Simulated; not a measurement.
# Co (P6_3/mmc): ballistic conductance, part 4 of 4

Wanted: the ballistic conductance of Co (P6_3/mmc) along low-index directions, as a figure of merit for narrow wires.

unnamed code; plane-wave DFT, PBE, PAW files, collinear spin; ballistic transport by layer matching (Landauer), zero bias.

So far. Step 6 (Current along the normal of (102)): The ballistic conductance of the lead is 1.3e15 S/m², 20 % over the 1.1e15 S/m² of the last finished run.

### 9. Transmission mesh of span 40 Å

This rung of the mesh ladder takes 20×20 points.

Input file input.yaml:

```yaml
crystal:
  lattice:
    - [2.5054, 0.0, 0.0]
    - [-1.2527, 2.1697400466, 0.0]
    - [0.0, 0.0, 4.0893]
  atoms:
    - { symbol: Co, position: [0.6666666667, 0.3333333333, 0.25], spin: 2.0 }
    - { symbol: Co, position: [0.3333333333, 0.6666666667, 0.75], spin: 2.0 }
magnetization:
  spin_polarized: true
hamiltonian:
  xc: pbe
scf:
  occupations: { method: fermi_dirac, width: 0.1 }
kpoints:
  mp_grid: { grid: [18, 18, 10] }
output:
  transmission:
    leads: [[0, 0]]
    kmesh: [20, 20]
    e_range: [-0.27, 0.27]
    de: 0.036
```

Run with:

```bash
> dft run input.yaml --threads 4 --pin off --max-ram 15360MiB --backend cpu --events-out ev --progress --plain --runs-dir out
```

Numbers of over 12 decimals in the logs are rounded to 6 here.

The program printed:

```text
[...]
Crystal: 2 atoms, lattice volume = 22.230 Å³
Basis set: ecut = 420 eV, 427 PW (Γ)
Bands: 23, of which v1, the nominal top of the filled ones, is band 17 counted from 1 (16 counted from 0)
Symmetry: 24 space group operations
[...]
k-points: 222 of 3240
[...]
Starting moments: Σ|m| = 4 μB on 2 of 2 sites
[...]
SCF iter   1: F=—  HF=-10251.715054 eV  |F-HF|=—  |Δ(HF+E_count)|=         —  Δρ=7.70e-2 (↑5.45e-2 ↓7.70e-2)  dr2=2.16e0  dr2_m=5.60e-2  M=3.481 μB ∫|m|=3.634 μB  β_m=0.30  ethr=3.10e-3  ⟨swp⟩=4.9  Hψ=37384  notcnv=0
[...]
SCF iter  10: F=-10252.325353 eV  HF=-10252.325353 eV  |F-HF|=1.82e-12  |Δ(HF+E_count)|=   6.35e-9  Δρ=8.26e-7 (↑3.77e-7 ↓8.26e-7)  dr2=1.00e-10  dr2_m=5.06e-11  M=3.242 μB ∫|m|=3.583 μB  ethr=9.55e-11  ⟨swp⟩=1.5  Hψ=27482  notcnv=0
SCF 1 converged in 10 iterations: F = -10252.325353 eV  dr2 = 1.00e-10
[...]
transmission: 54 of 528 steps passed
transmission: 108 of 528 steps passed
[...]
transmission: 528 of 528 steps passed
SCF converged after 10 iterations
Magnetization: 3.2423 μB (18.6212 up, 15.3788 down)
Absolute magnetization: 3.5838 μB (∫|ρ↑−ρ↓|, with the PAW one-centre terms)
[...]
Per-site moments (μB) at R_I (Å): [(1.698988, 1.033141), (1.698988, 1.033141)]
Free energy (F): -10252.325353 eV
[...]
Internal energy: -10252.262804 eV  (E = F + TS)
E sigma→0 (E₀):  -10252.294079 eV
Entropy (-TS):   -0.062548 eV (-31.274 meV/atom)
Fermi energy:    18.174505 eV
[...]
--- Band table (eV; the first three rows and the last of 444) ---
  k-point 0 ↑: bands = [... 13 lower, 15.8918, 15.8918, 16.2550, 16.2550, 17.2931, 17.2931, 17.8982, 24.1179, ... 2 higher]
  k-point 1 ↑: bands = [... 13 lower, 15.8663, 15.8663, 16.3141, 16.3141, 17.2876, 17.2876, 17.4993, 24.7145, ... 2 higher]
  k-point 2 ↑: bands = [... 13 lower, 15.7979, 15.7979, 16.4591, 16.4591, 16.6572, 17.2654, 17.2654, 26.1765, ... 2 higher]
  k-point 221 ↓: bands = [... 13 lower, 16.4512, 17.9987, 17.9987, 19.2411, 19.2411, 24.3440, 24.3440, 25.9962, ... 2 higher]
--- Transmission ---
  basis      : 55 plane waves across, 6 finite elements along
  points     : 44, standing for a mesh of 20 x 20
[...]
crystal 0  : Co2, at the sites [0, 0], period 4.0893 Å: whole cells are its period
[...]
filled         : 6.0 meV over the level at which it is neutral
    channels       : 5.400000e-1 up, 1.317500e0 down
[...]
slowest decay  : 0.0946 /Å at (0.1500, 0.1500)
```

The job ended after 9.3 s (4 threads of Intel Xeon 6975P-C (Granite Rapids), shared host; peak memory 0.53 GiB).

The run finished with changed settings (output.transmission.kmesh = [20, 20]); it serves as a test.

### 10. Transmission mesh of span 130 Å: output.transmission.kmesh = [60, 60]

This rung of the mesh ladder takes 60×60 points.

Changes to input.yaml since step 9:

```diff
@@ -19,3 +19,3 @@
     leads: [[0, 0]]
-    kmesh: [20, 20]
+    kmesh: [60, 60]
     e_range: [-0.27, 0.27]
```

The program printed:

```text
[...]
Crystal: 2 atoms, lattice volume = 22.230 Å³
Basis set: ecut = 420 eV, 427 PW (Γ)
Bands: 23, of which v1, the nominal top of the filled ones, is band 17 counted from 1 (16 counted from 0)
Symmetry: 24 space group operations
[...]
k-points: 222 of 3240
[...]
Starting moments: Σ|m| = 4 μB on 2 of 2 sites
[...]
SCF iter   1: F=—  HF=-10251.715054 eV  |F-HF|=—  |Δ(HF+E_count)|=         —  Δρ=7.70e-2 (↑5.45e-2 ↓7.70e-2)  dr2=2.16e0  dr2_m=5.60e-2  M=3.481 μB ∫|m|=3.634 μB  β_m=0.30  ethr=3.10e-3  ⟨swp⟩=4.9  Hψ=37384  notcnv=0
[...]
SCF iter  10: F=-10252.325353 eV  HF=-10252.325353 eV  |F-HF|=1.82e-12  |Δ(HF+E_count)|=   6.35e-9  Δρ=8.26e-7 (↑3.77e-7 ↓8.26e-7)  dr2=1.00e-10  dr2_m=5.06e-11  M=3.242 μB ∫|m|=3.583 μB  ethr=9.55e-11  ⟨swp⟩=1.5  Hψ=27482  notcnv=0
SCF 1 converged in 10 iterations: F = -10252.325353 eV  dr2 = 1.00e-10
[...]
transmission: 402 of 3972 steps passed
transmission: 798 of 3972 steps passed
[...]
transmission: 3972 of 3972 steps passed
SCF converged after 10 iterations
Magnetization: 3.2423 μB (18.6212 up, 15.3788 down)
Absolute magnetization: 3.5838 μB (∫|ρ↑−ρ↓|, with the PAW one-centre terms)
[...]
Per-site moments (μB) at R_I (Å): [(1.698988, 1.033141), (1.698988, 1.033141)]
Free energy (F): -10252.325353 eV
[...]
Internal energy: -10252.262804 eV  (E = F + TS)
E sigma→0 (E₀):  -10252.294079 eV
Entropy (-TS):   -0.062548 eV (-31.274 meV/atom)
Fermi energy:    18.174505 eV
[...]
--- Band table (eV; the first three rows and the last of 444) ---
  k-point 0 ↑: bands = [... 13 lower, 15.8918, 15.8918, 16.2550, 16.2550, 17.2931, 17.2931, 17.8982, 24.1179, ... 2 higher]
  k-point 1 ↑: bands = [... 13 lower, 15.8663, 15.8663, 16.3141, 16.3141, 17.2876, 17.2876, 17.4993, 24.7145, ... 2 higher]
  k-point 2 ↑: bands = [... 13 lower, 15.7979, 15.7979, 16.4591, 16.4591, 16.6572, 17.2654, 17.2654, 26.1765, ... 2 higher]
  k-point 221 ↓: bands = [... 13 lower, 16.4512, 17.9987, 17.9987, 19.2411, 19.2411, 24.3440, 24.3440, 25.9962, ... 2 higher]
--- Transmission ---
  basis      : 55 plane waves across, 6 finite elements along
  points     : 331, standing for a mesh of 60 x 60
[...]
crystal 0  : Co2, at the sites [0, 0], period 4.0893 Å: whole cells are its period
[...]
filled         : 8.5 meV over the level at which it is neutral
    channels       : 5.950000e-1 up, 1.305278e0 down
[...]
slowest decay  : 0.0474 /Å at (0.2167, 0.0500)
```

Elapsed: 54 s, on 4 threads; peak memory 0.5 GiB; 3.1 min of CPU time.

This step gave:

```yaml
free_energy: -10252.3254 eV
energy_at_zero_smearing: -10252.2941 eV
magnetization: 3.242 μB
absolute_magnetization: 3.584 μB
site_moments: 1.699, 1.699 μB
cell_area: 5.436 Å²
ballistic_conductance_of_the_lead: 1.35e15 S/m²
estimated_errors_of_the_lead_s_conductance: 0, 1.2, 0.1 % (band edges, k-mesh, distance from neutral)
lead_conductance_per_cell: 0.9454 G₀
```

Per spin. Table of open channels, zone mean by energy, zero at the Fermi level:

```
energy (eV)  lead up  lead down
     -0.270    0.532       1.23
     -0.234    0.532       1.26
     -0.198    0.543       1.27
     -0.162    0.562       1.28
     -0.126    0.565       1.31
     -0.090    0.568       1.30
     -0.054    0.572       1.30
     -0.018    0.583       1.29
      0.018    0.595       1.31
      0.054    0.588       1.33
      0.090    0.595       1.30
      0.126    0.605       1.31
      0.162    0.612       1.27
      0.198    0.615       1.29
      0.234    0.638       1.26
      0.270    0.635       1.22
```

Open channels over k1 and k2. At -0.0180 eV from the Fermi level (the log's summary may quote the solved energy on the other side of it), spin up.

Values, 12 rows by 16 columns, each cell a mean:
```
0.00 0.67 0.53 0.24 0.20 0.20 0.44 0.60 0.32 0.00 0.00 0.00 0.00 0.00 0.00 0.00
0.00 1.15 1.00 1.00 1.00 1.00 1.00 1.00 1.05 0.49 0.00 0.00 0.00 0.00 0.00 0.00
0.00 0.72 1.00 1.00 1.00 1.00 1.00 1.00 1.00 1.00 0.45 0.00 0.00 0.00 0.00 0.00
0.00 0.67 1.00 1.00 1.00 1.00 1.00 1.00 1.00 1.00 1.00 0.68 0.05 0.00 0.00 0.00
0.00 0.88 1.00 1.00 1.00 1.00 1.00 1.00 1.00 1.00 1.00 1.00 0.87 0.41 0.00 0.00
0.00 1.25 1.00 1.00 1.00 1.00 1.00 0.79 0.79 1.00 1.00 1.00 1.00 1.03 0.88 0.08
0.00 0.37 1.03 1.00 1.00 1.00 1.00 0.95 0.79 1.00 1.00 1.00 1.00 1.00 1.07 0.40
0.00 0.00 0.08 0.56 1.00 1.00 1.00 1.00 1.00 1.00 1.00 1.00 1.00 1.00 0.96 0.08
0.00 0.00 0.00 0.00 0.28 0.92 1.00 1.00 1.00 1.00 1.00 1.00 1.00 1.00 0.93 0.00
0.00 0.00 0.00 0.00 0.00 0.11 0.87 1.00 1.00 1.00 1.00 1.00 1.00 1.00 0.96 0.08
0.00 0.00 0.00 0.00 0.00 0.00 0.15 0.92 1.05 1.00 1.00 1.00 1.00 1.00 1.12 0.40
0.00 0.00 0.00 0.00 0.00 0.00 0.00 0.00 0.40 0.32 0.03 0.00 0.00 0.27 0.40 0.08
```
Columns: k1 (b1) from -0.5 to 0.483; rows upwards: k2 (b2) from -0.5 to 0.483.

Open channels over k1 and k2. At -0.0180 eV from the Fermi level (the log's summary may quote the solved energy on the other side of it), spin down.

Values, 12 rows by 16 columns, each cell a mean:
```
2.31 1.93 1.00 1.00 1.00 1.00 1.03 1.83 2.52 1.29 1.00 1.00 1.00 1.00 1.00 1.43
1.08 1.35 1.00 1.00 1.23 1.52 1.11 1.00 1.40 1.03 1.00 1.00 1.00 1.00 1.00 1.00
1.00 1.00 1.00 1.00 1.56 0.92 1.05 1.32 1.00 1.00 1.00 1.00 1.00 1.00 1.00 1.00
1.00 1.00 1.64 1.37 1.35 1.59 1.60 1.60 1.67 1.13 1.61 1.13 1.00 1.00 1.00 1.00
1.00 1.00 1.32 0.89 1.20 2.00 2.00 2.00 2.00 1.55 0.75 1.52 1.00 1.00 1.00 1.00
2.23 1.69 1.00 1.16 1.43 1.99 2.00 2.00 2.00 2.00 1.80 1.51 1.00 1.00 1.77 2.47
2.31 1.61 1.00 1.00 1.43 1.37 1.97 2.00 2.00 2.00 2.00 1.47 1.36 1.01 1.16 1.69
1.00 1.00 1.00 1.00 1.36 1.15 1.01 1.87 2.00 2.00 2.00 1.47 0.59 1.71 1.03 1.00
1.00 1.00 1.00 1.00 1.00 1.35 1.35 1.37 1.61 1.40 1.40 1.40 1.39 1.57 1.05 1.00
1.00 1.00 1.00 1.00 1.00 1.00 1.00 1.00 1.13 1.11 1.09 1.57 1.00 1.00 1.00 1.00
1.00 1.00 1.00 1.00 1.00 1.00 1.03 1.51 1.32 1.00 1.24 1.24 1.00 1.00 1.48 1.37
2.15 1.03 1.00 1.00 1.00 1.00 1.03 2.36 2.44 1.16 1.00 1.00 1.00 1.00 1.45 2.36
```
Columns: k1 (b1) from -0.5 to 0.483; rows upwards: k2 (b2) from -0.5 to 0.483.

Spin up, k parallel (0, 0); listed up to 1.5 Å⁻¹. Im kz of the slowest decaying states against energy, zero at the Fermi level:

```
energy (eV)  decay 1 (Å⁻¹)  decay 2 (Å⁻¹)  decay 3 (Å⁻¹)
     -0.270         0.0184          0.737           1.10
     -0.234         0.0472          0.750           1.11
     -0.198         0.0638          0.762           1.11
     -0.162         0.0767          0.773           1.12
     -0.126         0.0876          0.784           1.12
     -0.090         0.0970          0.795           1.13
     -0.054          0.105          0.805           1.13
     -0.018          0.113          0.815           1.14
      0.018          0.120          0.825           1.15
      0.054          0.127          0.835           1.15
      0.090          0.133          0.844           1.16
      0.126          0.139          0.853           1.16
      0.162          0.144          0.862           1.17
      0.198          0.149          0.870           1.17
      0.234          0.154          0.879           1.18
      0.270          0.158          0.887           1.18
```

Spin down, k parallel (0, 0); listed up to 1.5 Å⁻¹. Im kz of the slowest decaying states against energy, zero at the Fermi level:

```
energy (eV)  decay 1 (Å⁻¹)  decay 2 (Å⁻¹)  decay 3 (Å⁻¹)  decay 4 (Å⁻¹)
     -0.270         0.0844          0.220          0.430          0.657
     -0.234          0.100          0.197          0.448          0.670
     -0.198          0.113          0.170          0.465          0.683
     -0.162          0.125          0.133          0.480          0.695
     -0.126         0.0770          0.135          0.493          0.707
     -0.090          0.144          0.506          0.719              -
     -0.054          0.153          0.517          0.730              -
     -0.018          0.161          0.528          0.742              -
      0.018          0.168          0.537          0.752              -
      0.054          0.175          0.546          0.763              -
      0.090          0.181          0.554          0.773              -
      0.126          0.187          0.562          0.783              -
      0.162          0.193          0.568          0.793              -
      0.198          0.198          0.574          0.803              -
      0.234          0.203          0.579          0.812              -
      0.270          0.208          0.584          0.821              -
```

### 11. Conductance against the mesh

This step: plane-wave DFT, PBE, PAW files, collinear spin; ballistic transport by layer matching (Landauer), zero bias; conductance against the mesh across the current.

Table of ballistic conductance of the lead by span of the mesh:

```
span of the mesh (Å)  ballistic conductance of the lead (S/m²)
                20.0                                    1.4e15
                40.0                                    1.3e15
                80.0                                    1.3e15
               130.0                                    1.3e15
```

### 12. Results

| Item | Value |
| --- | --- |
| Sharvin conductance along the normal of (001) | 1.3e15 S/m² |
| Sharvin conductance along the normal of (100) | 1.0e15 S/m² |
| Sharvin conductance along the normal of (110) | 1.1e15 S/m² |
| Sharvin conductance along the normal of (102) | 1.3e15 S/m² |
| DOS at the Fermi level per atom | 0.913 states/eV an atom |
| r.m.s. Fermi speed | 4.3e5 m/s |
| resistivity × relaxation time | 1.2e-21 Ω m s |

In words: Co (P6_3/mmc) conducts ballistically at 1.0 to 1.3×10¹⁵ S/m², near copper's free-electron value, G0 k_F²/4π = 1.14×10¹⁵ S/m² for k_F = 1.36 Å⁻¹. The mean over these directions is 1.2×10¹⁵ S/m²; for a spherical Fermi surface 3/(4 G/A) would give ρλ = 6.3×10⁻¹⁶ Ω m², and narrow wires want a small ρλ. The best direction conducts 28 % more than the worst, well beyond the error estimate of up to 3.7 % for each. Along the first direction spin up carries 30 % of the channels, in the thermal mean. This Fermi surface has several sheets, so the spherical formula is a guide alone. With the measured resistivity, 5.6 µΩ cm at 273 K (CRC Handbook of Chemistry and Physics, 84th ed., 2003, Electrical Resistivity of Pure Metals), ρτ gives a relaxation time of 22 fs and a mean free path near 9.4 nm. A ballistic conductance counts channels; it says nothing of how often electrons scatter. One magnetic start was tried, and the two spins conduct in parallel without mixing.

[Logs are printed without paths, hosts, clocks, repeated set-up lines and the standing remarks that a program may print on its own settings, such as how far it seeks lower states.]

[Hosts, paths, dates, database ids (printed as entryN), source tags and the programs' standing remarks are cut or masked in the printed files.]
